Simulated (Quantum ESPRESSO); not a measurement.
# BP (F-43m): what a setting does to the phonons, part 4 of 4

Aim: how the phonons of BP (F-43m) move with one setting, and at what cost.

Quantum ESPRESSO 7.5; DFT LDA, scalar-relativistic, plane waves, PseudoDojo norm-conserving pseudopotentials.

So far. Step 18 (Zone-centre response, k mesh 14×14×14): The highest optical mode without the LO-TO term lies at 821.2 cm⁻¹, +0.0 from the run before. The relaxed cell has a = 4.487 Å (conventional setting).

## Step 19: Self-consistent run for the response, k mesh 16×16×16

File scf.in:

```
&CONTROL
  calculation = 'scf'
  prefix      = 'x'
  outdir      = './tmp'
  pseudo_dir  = './pseudo'
  tprnfor     = .true.
  tstress     = .true.
/
&SYSTEM
  ibrav       = 2
  celldm(1)   = 8.47940402
  nat         = 2
  ntyp        = 2
  ecutwfc     = 84.0
  occupations = 'fixed'
  nbnd        = 6
/
&ELECTRONS
  conv_thr         = 1.0d-12
  mixing_beta      = 0.7
  electron_maxstep = 100
/
ATOMIC_SPECIES
 B      10.8100  B.upf
 P      30.9738  P.upf
ATOMIC_POSITIONS crystal
 B      0.000000000   0.000000000   0.000000000
 P      0.250000000   0.250000000   0.250000000
K_POINTS automatic
 16 16 16 0 0 0
```

Command:

```bash
OMP_NUM_THREADS=1 mpirun -n 8 pw.x -nk 8 -in scf.in > scf.out
```

The log of the run:

```text
[banners, grids, parts of the stress and lines that vanish by symmetry left out]
[banner, memory and clock lines left out]
Program PWSCF v.7.5

[...]
kinetic-energy cutoff     =      84.0000  Ry
     charge density cutoff     =     336.0000  Ry
     scf convergence threshold =      1.0E-12
[...]
Exchange-correlation= SLA  PW   NOGX NOGC
                           (   1   4   0   0   0   0   0)
[...]
24 Sym. Ops. (no inversion) found
[...]
number of k points=   145
[...]
End of self-consistent calculation
[...]
highest occupied, lowest unoccupied level (ev):     9.4831   10.6513
!    total energy              =     -19.89214451 Ry
[...]
convergence has been achieved in  10 iterations
[...]
atom    1 type  1   force =     0.00000000    0.00000000    0.00000000
     atom    2 type  2   force =    -0.00000000   -0.00000000   -0.00000000
     Total force =     0.000000     Total SCF correction =     0.000000
[...]
total   stress  (Ry/bohr**3)                   (kbar)     P=       -0.11
[...]
XML data file, charge density, pseudopotentials, collected wavefunctions
```

Wall time 4.6 s (8 MPI ranks of Arm Neoverse V2, shared host); 36 s of CPU time.

## Step 20: Linear response at Γ, k mesh 16×16×16

It starts from a fresh copy of the ground state of step 19.

File ph.in:

```
phonons
&INPUTPH
  prefix = 'x'
  outdir = './tmp'
  fildyn = 's.dyn'
  tr2_ph = 1.0d-18
  epsil  = .true.
/
0.000000000000 0.000000000000 0.000000000000
```

Command:

```bash
OMP_NUM_THREADS=1 mpirun -n 8 ph.x -nk 8 -in ph.in > ph.out
```

The log of the run:

```text
[banners, grids, parts of the stress and lines that vanish by symmetry left out]
[banner, memory and clock lines left out]
Program PHONON v.7.5

[...]
Exchange-correlation= PW
                           (   1   4   0   0   0   0   0)
[...]
kinetic-energy cut-off    =      84.0000  Ry
     charge density cut-off    =     336.0000  Ry
     convergence threshold     =      1.0E-18
[...]
Exchange-correlation= PW
                           (   1   4   0   0   0   0   0)
[...]
q = (   0.0000000   0.0000000   0.0000000 )
     25 Sym.Ops. (with q -> -q+G )
     G cutoff =  611.9419  (  15905 G-vectors)     FFT grid: ( 36, 36, 36)
     number of k points=   145
[...]
Mode symmetry, T_d (-43m)  point group:
[...]
Dielectric constant
[...]
End of electric fields calculation
          Dielectric constant in cartesian axis
          (       9.138739750      -0.000000000       0.000000000 )
[...]
Ey  (       -0.00000       -0.64355        0.00000 )
      Ez  (       -0.00000        0.00000       -0.64355 )
           atom    2  P     Mean Z*:        0.64336
      Ex  (        0.64336       -0.00000       -0.00000 )
      Ey  (       -0.00000        0.64336       -0.00000 )
      Ez  (        0.00000       -0.00000        0.64336 )
          Effective charges Sum: Mean:       -0.00019
[...]
Effective charges (d Force / dE) in cartesian axis with asr applied:
           atom    1  B     Mean Z*:       -0.64345
[...]
atom    2  P     Mean Z*:        0.64345
[...]
q = (    0.000000000   0.000000000   0.000000000 )
[...]
freq (    1) =      -0.021215 [THz] =      -0.707666 [cm-1]
     freq (    2) =      -0.021215 [THz] =      -0.707666 [cm-1]
     freq (    3) =      -0.021215 [THz] =      -0.707666 [cm-1]
     freq (    4) =      24.617609 [THz] =     821.155031 [cm-1]
     freq (    5) =      24.617609 [THz] =     821.155031 [cm-1]
     freq (    6) =      24.617609 [THz] =     821.155031 [cm-1]
[...]
Mode symmetry, T_d (-43m)  point group:
     freq (   1-   3) =         -0.7  [cm-1]   --> T_2  G_15 P_4   I+R
     freq (   4-   6) =        821.2  [cm-1]   --> T_2  G_15 P_4   I+R
```

The job ended after 49 s (8 MPI ranks; 6.5 min of CPU time).

The highest optical mode without the LO-TO term lies at 821.2 cm⁻¹, +0.0 from the run before.

## Step 21: The series together: k divisions

No sum rule. Series, by row:

| k divisions (longest) | mode 1 (cm⁻¹) | mode 2 (cm⁻¹) | mode 3 (cm⁻¹) | mode 4 (cm⁻¹) | mode 5 (cm⁻¹) | mode 6 (cm⁻¹) | mean ε∞ | pressure (GPa) | CPU time (s) |
| --- | --- | --- | --- | --- | --- | --- | --- | --- | --- |
| 4 | 0.51 | 0.51 | 0.51 | 836.7 | 836.7 | 836.7 | 13.67 | 1.11 | 42.8 |
| 6 | -0.45 | -0.45 | -0.45 | 823.3 | 823.3 | 823.3 | 10.34 | 0.13 | 65 |
| 8 | -0.51 | -0.51 | -0.51 | 821.5 | 821.5 | 821.5 | 9.46 | 0.01 | 107.5 |
| 10 | -0.91 | -0.91 | -0.91 | 821.2 | 821.2 | 821.2 | 9.222 | -0.01 | 150.2 |
| 12 | -0.47 | -0.47 | -0.47 | 821.2 | 821.2 | 821.2 | 9.159 | -0.01 | 215.4 |
| 14 | -0.69 | -0.69 | -0.69 | 821.2 | 821.2 | 821.2 | 9.143 | -0.01 | 301.8 |
| 16 | -0.71 | -0.71 | -0.71 | 821.2 | 821.2 | 821.2 | 9.139 | -0.01 | 428.3 |

Shifts of the modes along the series. Frequency less that of the tightest run, optical mode 1 against k divisions:

| k divisions | frequency less that of the tightest run, optical mode 1 (cm⁻¹) |
| --- | --- |
| 4.00 | 15.6 |
| 6.00 | 2.11 |
| 8.00 | 0.3 |
| 10.00 | 0.04 |
| 12.00 | 0 |
| 14.00 | 0 |
| 16.00 | 0 |

The optical modes lie up to 15.6 cm⁻¹ from the reference run of the series, and 0.00 cm⁻¹ in the run next to it. These are the frequencies of ph.x before the sum rule.

## Step 22: Outcome

| Property | Result |
| --- | --- |
| space group after relaxation | F-43m |
| volume per atom | 11.3 Å³ |
| gap on the k-mesh | 1.16 eV |
| highest optical zone-centre mode (no LO-TO term) | 821.2 cm⁻¹ |
| highest mode moved by the LO-TO term | 828.6 cm⁻¹ |
| mean high-frequency dielectric constant | 9.16 |
| largest Born charge in size (third of the trace) | 0.645 e |
| mean static dielectric constant | 9.33 |
| imaginary optical modes at the zone centre (no q mesh in this session) | none |
| shift between the two tightest values of k divisions | 0 cm⁻¹ |

In words: The step to the tightest k divisions moves no mode (acoustic ones at Γ apart) by more than 0.05 cm⁻¹, and from k divisions 8 on these modes hold within 1 cm⁻¹ of the tightest run. Over the series in k divisions the highest listed mode runs from 821.2 to 836.7 cm⁻¹ and the CPU time spans a factor of 10. At the LDA level the optical modes of BP (F-43m) at the zone centre (no LO-TO term) lie at 821 cm⁻¹. Along the directions run, the highest mode that the macroscopic field moves lies at 829 cm⁻¹. Lattice motion raises the mean dielectric constant from 9.159 to 9.326. The Lyddane-Sachs-Teller relation holds: (ωLO/ωTO)² is 1.02 and ε₀/ε∞ is 1.02. These are harmonic frequencies at zero temperature: anharmonic shifts and linewidths and thermal expansion are left out.

Computed beside measured:

| quantity | measured | LDA PseudoDojo norm-conserving, Quantum ESPRESSO |
| --- | --- | --- |
| lattice constant a (Å) | 4.5383 | 4.487 (-1.1 %) |
| Raman mode, TO at Gamma (T2), ambient … (cm⁻¹) | 794 | 821 (+3.4 %) |

Measured values from arxiv:1906.04101 (2019) and arxiv:1505.05714 (2015).

**Verdict.** The lattice constant a is off by -1.1 %: fair agreement. The Raman mode is off by +3.4 %: fair agreement. The grades are ours: good and fair within 0.7 and 1.5 % for the lattice constant a and 3 and 7 % for the Raman mode. For lattice constants and Raman mode the calculation has a static lattice, without zero-point motion or thermal expansion (measured at up to 300 K).

[Host names and launcher messages were left out of these logs when they were recorded.]

[Logs are printed without paths, hosts, clocks, repeated set-up lines and the standing remarks that a program may print on its own settings, such as how far it seeks lower states.]

[Hosts, paths, dates, database ids (printed as entryN), source tags and the programs' standing remarks are cut or masked in the printed files.]
